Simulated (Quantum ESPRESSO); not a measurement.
# Angle-resolved view of monolayer ScCl, part 11 of 12

Aim: the bands that angle-resolved photoemission would see on monolayer ScCl, and the vacuum level.

Quantum ESPRESSO 7.5; DFT, PBEsol, plane waves, ultrasoft GBRV pseudopotentials, scalar-relativistic.

So far. Step 6 (Projected DOS and spectra): At the Fermi level the DOS is 9.15 states/eV a cell, and on the broadened curves Sc 3d holds 79 % of the total there. Step 13 (Constant-energy maps): In the map at -0.30 eV the intensity peaks 1.09 Å⁻¹ from the map's centre (the map runs past the first zone), and 68 % of the points pass 30 % of that peak; the grid step of 0.16 Å⁻¹ is coarse against sharp contours.

## 14. Other settings: self-consistent run

The geometry of step 4 again, with the cutoff, the density grid and the mixing changed.

This step: DFT, PBEsol, plane waves, ultrasoft GBRV pseudopotentials, scalar-relativistic; changed: ecutwfc = 30, mixing_beta = 0.2, mixing_mode = "TF" (Quantum ESPRESSO 7.5).

Other settings are tried.

Input file scf.in:

```
&control
  calculation = 'scf'
  prefix = 'pes'
  outdir = './tmp'
  pseudo_dir = './pp'
  tprnfor = .true.
/
&system
  ibrav = 0
  nat = 4
  ntyp = 2
  ecutwfc = 30.0
  ecutrho = 150.0
  occupations = 'smearing'
  nbnd = 26
  smearing = 'fd'
  degauss = 0.00147
/
&electrons
  conv_thr = 2.4e-08
  mixing_beta = 0.2
  electron_maxstep = 120
  mixing_mode = 'TF'
  mixing_ndim = 12
/
ATOMIC_SPECIES
Cl 35.4500 cl_pbesol_v1.4.uspp.F.UPF
Sc 44.9559 sc_pbesol_v1.uspp.F.UPF
CELL_PARAMETERS angstrom
 3.410542070 -0.000000000 0.000000000
 -1.705271030 2.953616070 0.000000000
 0.000000000 0.000000000 20.801412000
ATOMIC_POSITIONS crystal
Cl 0.333333330 0.666666670 0.637099900
Sc 0.000000000 0.000000000 0.560257410
Sc 0.666666670 0.333333330 0.439742590
Cl 0.333333330 0.666666670 0.362900100
K_POINTS automatic
12 12 1 0 0 0
```

Started as:

```sh
$ OMP_NUM_THREADS=1 mpirun -n 4 pw.x -nk 4 -in scf.in > scf.out
```

Output:

```text
[banner, memory and clock lines left out]
Program PWSCF v.7.5 starts

          URL

     Message from routine setup:
     using ibrav=0 with symmetry is DISCOURAGED, use correct ibrav instead

     G-vector sticks info

     bravais-lattice index     =            0
     lattice parameter (alat)  =       6.4450  a.u.
     unit-cell volume          =    1414.0569 (a.u.)^3
     number of atoms/cell      =            4
     number of atomic types    =            2
     number of electrons       =        36.00
     number of Kohn-Sham states=           26
     kinetic-energy cutoff     =      30.0000  Ry
     charge density cutoff     =     150.0000  Ry
     scf convergence threshold =      2.4E-08
     mixing beta               =       0.2000
     number of iterations used =           12  TF        mixing
     Exchange-correlation= SLA  PW   PSX  PSC
                           (   1   4  10   8   0   0   0)

     celldm(1)=   6.444990  celldm(2)=   0.000000  celldm(3)=   0.000000
     celldm(4)=   0.000000  celldm(5)=   0.000000  celldm(6)=   0.000000

     crystal axes: (cart. coord. in units of alat)
               a(1) = (   1.000000  -0.000000   0.000000 )
               a(2) = (  -0.500000   0.866025   0.000000 )
               a(3) = (   0.000000   0.000000   6.099151 )

     reciprocal axes: (cart. coord. in units 2 pi/alat)
               b(1) = (  1.000000  0.577350 -0.000000 )
               b(2) = (  0.000000  1.154701 -0.000000 )
               b(3) = ( -0.000000 -0.000000  0.163957 )

     PseudoPot. # 1 for Cl read from file:
     ./pp/cl_pbesol_v1.4.uspp.F.UPF
     Pseudo is Ultrasoft + core correction, Zval =  7.0
     Generated by new atomic code, or converted to UPF format
     Using radial grid of  909 points,  6 beta functions with:
                l(1) =   0
                l(2) =   0
                l(3) =   1
                l(4) =   1
                l(5) =   2
                l(6) =   2
     Q(r) pseudized with  8 coefficients,  rinner =    1.300   1.300   1.300
                                                       1.300   1.300

     PseudoPot. # 2 for Sc read from file:
     ./pp/sc_pbesol_v1.uspp.F.UPF
     Pseudo is Ultrasoft + core correction, Zval = 11.0
     Generated by new atomic code, or converted to UPF format
     Using radial grid of  849 points,  6 beta functions with:
                l(1) =   0
                l(2) =   0
                l(3) =   1
                l(4) =   1
                l(5) =   2
                l(6) =   2
     Q(r) pseudized with  6 coefficients,  rinner =    1.200   1.200   1.200
                                                       1.200   1.200

     atomic species   valence    mass     pseudopotential
     Cl                7.00    35.45000     Cl( 1.00)
     Sc               11.00    44.95590     Sc( 1.00)

     12 Sym. Ops., with inversion, found ( 6 have fractional translation)

   Cartesian axes

     site n.     atom                  positions (alat units)
         1        Cl     tau(   1) = (  -0.0000000   0.5773503   3.8857687  )
         2        Sc     tau(   2) = (   0.0000000   0.0000000   3.4170947  )
         3        Sc     tau(   3) = (   0.5000000   0.2886751   2.6820566  )
         4        Cl     tau(   4) = (  -0.0000000   0.5773503   2.2133826  )

     number of k points=    19  Fermi-Dirac smearing, width (Ry)=  0.0015
                       cart. coord. in units 2pi/alat
        k(    1) = (   0.0000000   0.0000000   0.0000000), wk =   0.0138889
        k(    2) = (   0.0000000   0.0962250   0.0000000), wk =   0.0833333
        k(    3) = (   0.0000000   0.1924501   0.0000000), wk =   0.0833333
        k(    4) = (   0.0000000   0.2886751   0.0000000), wk =   0.0833333
        k(    5) = (   0.0000000   0.3849002   0.0000000), wk =   0.0833333
        k(    6) = (   0.0000000   0.4811252   0.0000000), wk =   0.0833333
        k(    7) = (   0.0000000  -0.5773503   0.0000000), wk =   0.0416667
        k(    8) = (   0.0833333   0.1443376   0.0000000), wk =   0.0833333
        k(    9) = (   0.0833333   0.2405626   0.0000000), wk =   0.1666667
        k(   10) = (   0.0833333   0.3367877   0.0000000), wk =   0.1666667
        k(   11) = (   0.0833333   0.4330127   0.0000000), wk =   0.1666667
        k(   12) = (   0.0833333   0.5292377   0.0000000), wk =   0.1666667
        k(   13) = (   0.1666667   0.2886751   0.0000000), wk =   0.0833333
        k(   14) = (   0.1666667   0.3849002   0.0000000), wk =   0.1666667
        k(   15) = (   0.1666667   0.4811252   0.0000000), wk =   0.1666667
        k(   16) = (   0.1666667   0.5773503   0.0000000), wk =   0.0833333
        k(   17) = (   0.2500000   0.4330127   0.0000000), wk =   0.0833333
        k(   18) = (   0.2500000   0.5292377   0.0000000), wk =   0.1666667
        k(   19) = (   0.3333333   0.5773503   0.0000000), wk =   0.0277778

     Dense  grid:    44013 G-vectors     FFT dimensions: (  27,  27, 160)

     Smooth grid:    31493 G-vectors     FFT dimensions: (  24,  24, 144)

     Initial potential from superposition of free atoms

     starting charge      35.9955, renormalised to      36.0000

     negative rho (up, down):  3.541E-02 0.000E+00
     Starting wfcs are   34 randomized atomic wfcs

     per-process dynamical memory:    65.4 Mb

     Self-consistent Calculation

     iteration #  1     ecut=    30.00 Ry     beta= 0.20
     Davidson diagonalization with overlap
     ethr =  1.00E-02,  avg # of iterations =  2.0

     Threshold (ethr) on eigenvalues was too large:
     Diagonalizing with lowered threshold

     Davidson diagonalization with overlap
     ethr =  4.50E-04,  avg # of iterations =  2.8

     negative rho (up, down):  3.526E-02 0.000E+00

     total energy              =    -255.35039502 Ry
     estimated scf accuracy    <       0.20756782 Ry

     iteration #  2     ecut=    30.00 Ry     beta= 0.20
     Davidson diagonalization with overlap
     ethr =  5.77E-04,  avg # of iterations =  1.0

     negative rho (up, down):  3.533E-02 0.000E+00

     total energy              =    -255.29396585 Ry
     estimated scf accuracy    <       0.18473797 Ry

     iteration #  3     ecut=    30.00 Ry     beta= 0.20
     Davidson diagonalization with overlap
     ethr =  5.13E-04,  avg # of iterations =  3.0

     negative rho (up, down):  3.444E-02 0.000E+00

     total energy              =    -255.31456595 Ry
     estimated scf accuracy    <       0.04779016 Ry

     iteration #  4     ecut=    30.00 Ry     beta= 0.20
     Davidson diagonalization with overlap
     ethr =  1.33E-04,  avg # of iterations =  3.0

[...]
total energy              =    -255.31104924 Ry
     estimated scf accuracy    <       0.00266146 Ry

     iteration # 15     ecut=    30.00 Ry     beta= 0.20
     Davidson diagonalization with overlap
     ethr =  4.67E-06,  avg # of iterations =  2.4

     negative rho (up, down):  5.104E-02 0.000E+00

     total energy              =    -255.31126083 Ry
     estimated scf accuracy    <       0.00206997 Ry

     iteration # 16     ecut=    30.00 Ry     beta= 0.20
[...]
total energy              =    -255.31038762 Ry
     estimated scf accuracy    <       0.00201075 Ry

[...]
total energy              =    -255.31045449 Ry
[...]
iteration # 23     ecut=    30.00 Ry     beta= 0.20
     Davidson diagonalization with overlap
     ethr =  1.23E-07,  avg # of iterations =  3.3

[...]
total energy              =    -255.31044881 Ry
     estimated scf accuracy    <       0.00006865 Ry

     iteration # 24     ecut=    30.00 Ry     beta= 0.20
     Davidson diagonalization with overlap
     ethr =  1.23E-07,  avg # of iterations =  2.0

     negative rho (up, down):  3.649E-02 0.000E+00

     total energy              =    -255.31045425 Ry
     estimated scf accuracy    <       0.00000439 Ry

     iteration # 25     ecut=    30.00 Ry     beta= 0.20
     Davidson diagonalization with overlap
     ethr =  1.22E-08,  avg # of iterations =  4.1

     negative rho (up, down):  3.635E-02 0.000E+00

     total energy              =    -255.31045619 Ry
     estimated scf accuracy    <       0.00000329 Ry

     iteration # 26     ecut=    30.00 Ry     beta= 0.20
     Davidson diagonalization with overlap
     ethr =  9.15E-09,  avg # of iterations =  3.0

     negative rho (up, down):  3.626E-02 0.000E+00

     total energy              =    -255.31045768 Ry
     estimated scf accuracy    <       0.00000225 Ry

     iteration # 27     ecut=    30.00 Ry     beta= 0.20
     Davidson diagonalization with overlap
     ethr =  6.24E-09,  avg # of iterations =  2.5

     negative rho (up, down):  3.628E-02 0.000E+00

     total energy              =    -255.31045784 Ry
     estimated scf accuracy    <       0.00000086 Ry

     iteration # 28     ecut=    30.00 Ry     beta= 0.20
     Davidson diagonalization with overlap
     ethr =  2.39E-09,  avg # of iterations =  3.7

     negative rho (up, down):  3.627E-02 0.000E+00

     total energy              =    -255.31045812 Ry
     estimated scf accuracy    <       0.00000024 Ry

     iteration # 29     ecut=    30.00 Ry     beta= 0.20
     Davidson diagonalization with overlap
     ethr =  6.60E-10,  avg # of iterations =  3.3

     negative rho (up, down):  3.627E-02 0.000E+00

     total energy              =    -255.31045813 Ry
     estimated scf accuracy    <       0.00000008 Ry

     iteration # 30     ecut=    30.00 Ry     beta= 0.20
     Davidson diagonalization with overlap
     ethr =  2.25E-10,  avg # of iterations =  2.1

     negative rho (up, down):  3.631E-02 0.000E+00

     End of self-consistent calculation

          k = 0.0000 0.0000 0.0000 (  3981 PWs)   bands (ev):

   -48.5610 -48.5224 -27.4136 -27.1968 -27.1921 -27.1921 -27.1521 -27.1521
   -16.2086 -16.1905  -5.2610  -4.9494  -3.0641  -3.0641  -3.0334  -3.0334
    -1.1458   0.8461   2.2828   2.2828   2.3785   2.8312   2.8312   3.1054
     3.1054   4.0883

          k = 0.0000 0.0962 0.0000 (  3973 PWs)   bands (ev):

   -48.5587 -48.5213 -27.4072 -27.2289 -27.1966 -27.1764 -27.1672 -27.1546
   -16.1720 -16.1563  -5.1863  -4.8971  -3.3048  -3.2844  -3.1031  -3.0718
    -1.0499   0.8526   2.1078   2.3025   2.4326   2.7896   2.8890   3.1031
     3.1961   3.9789

          k = 0.0000 0.1925 0.0000 (  3960 PWs)   bands (ev):

   -48.5524 -48.5184 -27.3903 -27.2783 -27.2126 -27.2088 -27.1664 -27.1616
   -16.0710 -16.0605  -4.9841  -4.7592  -3.9141  -3.8309  -3.2070  -3.1767
    -0.8738   0.8348   1.7419   2.3970   2.4077   2.8305   3.0621   3.2101
     3.4084   4.0432

          k = 0.0000 0.2887 0.0000 (  3926 PWs)   bands (ev):

   -48.5435 -48.5147 -27.3725 -27.3360 -27.2634 -27.2250 -27.1716 -27.1672
   -15.9294 -15.9239  -4.7218  -4.6339  -4.5921  -4.4290  -3.3440  -3.3176
    -0.6724   0.7718   1.3524   2.2055   2.5792   3.1185   3.3423   3.4699
     3.6565   4.3448

          k = 0.0000 0.3849 0.0000 (  3916 PWs)   bands (ev):

   -48.5339 -48.5117 -27.3921 -27.3803 -27.2812 -27.2408 -27.1819 -27.1754
   -15.7838 -15.7797  -5.1807  -5.1175  -4.4665  -4.3738  -3.4769  -3.4540
    -0.3919   0.6823   1.0346   1.9909   2.7794   3.5566   3.6835   3.8497
     3.9120   4.4430

          k = 0.0000 0.4811 0.0000 (  3904 PWs)   bands (ev):

   -48.5260 -48.5102 -27.4302 -27.4122 -27.2620 -27.2521 -27.1896 -27.1896
[...]
4.2450   4.5070

          k = 0.0000-0.5774 0.0000 (  3908 PWs)   bands (ev):

[...]
4.4352   4.5289

          k = 0.0833 0.1443 0.0000 (  3945 PWs)   bands (ev):

[...]
3.3149   4.0650

          k = 0.0833 0.2406 0.0000 (  3947 PWs)   bands (ev):

[...]
3.5742   4.1673

          k = 0.0833 0.3368 0.0000 (  3932 PWs)   bands (ev):

[...]
3.9217   4.2917

          k = 0.0833 0.4330 0.0000 (  3911 PWs)   bands (ev):

[...]
4.2167   4.4509

          k = 0.0833 0.5292 0.0000 (  3916 PWs)   bands (ev):

[...]
4.3684   4.5520

          k = 0.1667 0.2887 0.0000 (  3933 PWs)   bands (ev):

[...]
3.9360   4.1779

          k = 0.1667 0.3849 0.0000 (  3917 PWs)   bands (ev):

[...]
4.2347   4.3807

          k = 0.1667 0.4811 0.0000 (  3913 PWs)   bands (ev):

[...]
4.3542   4.5909

          k = 0.1667 0.5774 0.0000 (  3900 PWs)   bands (ev):

[...]
4.2974   4.6693

          k = 0.2500 0.4330 0.0000 (  3906 PWs)   bands (ev):

[...]
-15.6323 -15.6322  -5.2679  -5.2428  -4.2781  -4.2687  -4.2436  -4.1634
     0.0558   0.7589   0.8059   2.7877   2.8398   3.0536   3.5692   4.3269
     4.3397   4.6159

          k = 0.2500 0.5292 0.0000 (  3918 PWs)   bands (ev):

   -48.5174 -48.5108 -27.4037 -27.3807 -27.3382 -27.2824 -27.2153 -27.1908
   -15.5765 -15.5753  -5.2879  -5.2850  -4.5274  -4.5011  -4.1815  -4.1434
     0.3165   0.6999   0.7585   2.7326   2.9843   3.3740   3.7961   4.0932
     4.2280   4.8420

          k = 0.3333 0.5774 0.0000 (  3906 PWs)   bands (ev):

   -48.5133 -48.5133 -27.3883 -27.3632 -27.3632 -27.3078 -27.2022 -27.2022
   -15.5563 -15.5542  -5.1108  -5.1108  -4.8157  -4.8157  -4.1621  -4.1224
     0.3997   0.7341   0.7341   3.0493   3.0493   3.2810   3.8283   3.8283
     4.1371   5.0087

     the Fermi energy is     0.7739 ev

!    total energy              =    -255.31045817 Ry
     estimated scf accuracy    <          8.4E-09 Ry
     smearing contrib. (-TS)   =      -0.00117994 Ry
     internal energy E=F+TS    =    -255.30927822 Ry

     The total energy is F=E-TS. E is the sum of the following terms:
     one-electron contribution =   -1342.90797421 Ry
     hartree contribution      =     672.04357703 Ry
     xc contribution           =     -45.21935591 Ry
     ewald contribution        =     460.77447486 Ry

     convergence has been achieved in  30 iterations

     negative rho (up, down):  3.631E-02 0.000E+00

     Forces acting on atoms (cartesian axes, Ry/au):

     atom    1 type  1   force =    -0.00000000   -0.00000000    0.00347835
     atom    2 type  2   force =    -0.00000000    0.00000000    0.00123460
     atom    3 type  2   force =     0.00000000    0.00000000   -0.00123460
     atom    4 type  1   force =    -0.00000000   -0.00000000   -0.00347835

     Total force =     0.005220     Total SCF correction =     0.000135

     XML data file, charge density, pseudopotentials, collected wavefunctions

                                        0.00s GPU  (     580 calls)
```

The job ended after 21 s (4 MPI ranks of Intel Xeon 6975P-C (Granite Rapids), shared host).

Residual by cycle:

cycle, log10 residual and a bar from the least value:
```
        1        0.5 ##############################
        4       -0.1 ############################
        6       -0.8 #########################
        9       -1.4 #######################
       12       -1.2 #######################
       14       -1.4 ######################
       17       -2.2 ###################
       19       -2.4 ##################
       22       -3.2 ###############
       25       -4.3 ###########
       27       -4.9 ########
       30       -6.9
```

The run finished with changed settings (ecutwfc = 30, mixing_beta = 0.2 and mixing_mode = "TF"); it serves as a test.

## 15. Other settings: planar potential

pp.x writes the bare plus Hartree potential and average.x takes its planar mean, whose flat part in the vacuum is the vacuum level.

Input file pp.in:

```
&inputpp
  prefix = 'pes'
  outdir = './tmp'
  filplot = 'v.dat'
  plot_num = 11
/
```

Input file average.in:

```
1
v.dat
1.0
400
3
3.779
```

Started as:

```sh
$ OMP_NUM_THREADS=1 pp.x -in pp.in > pp.out
$ OMP_NUM_THREADS=1 average.x < average.in > average.out
```

Output:

```text
[banner, memory and clock lines left out]
Program POST-PROC v.7.5 starts

          URL

     ./tmp/pes.save/

     IMPORTANT: XC functional enforced from input :
     Exchange-correlation= PBESOL
                           (   1   4  10   8   0   0   0)
     Any further DFT definition will be discarded
     Please, verify this is what you really want

     G-vector sticks info

     negative rho (up, down):  3.631E-02 0.000E+00

     Calling punch_plot, plot_num =  11
     Writing data to file  v.dat
     Message from routine chdens:
     namelist plot not found or invalid, exiting
```

Run time: 2.8 s. Hardware: 1 MPI rank.

The run finished with changed settings (ecutwfc = 30, mixing_beta = 0.2 and mixing_mode = "TF"); it serves as a test.

(Continued in part 12 of 12.)

[Logs are printed without paths, hosts, clocks, repeated set-up lines and the standing remarks that a program may print on its own settings, such as how far it seeks lower states.]

[Hosts, paths, dates, database ids (printed as entryN), source tags and the programs' standing remarks are cut or masked in the printed files.]

[Maps of the electrostatic potential energy from the unnamed code leave out the sawtooth potential of an applied field or a dipole correction, so their vacuum need not be flat; work functions include it.]
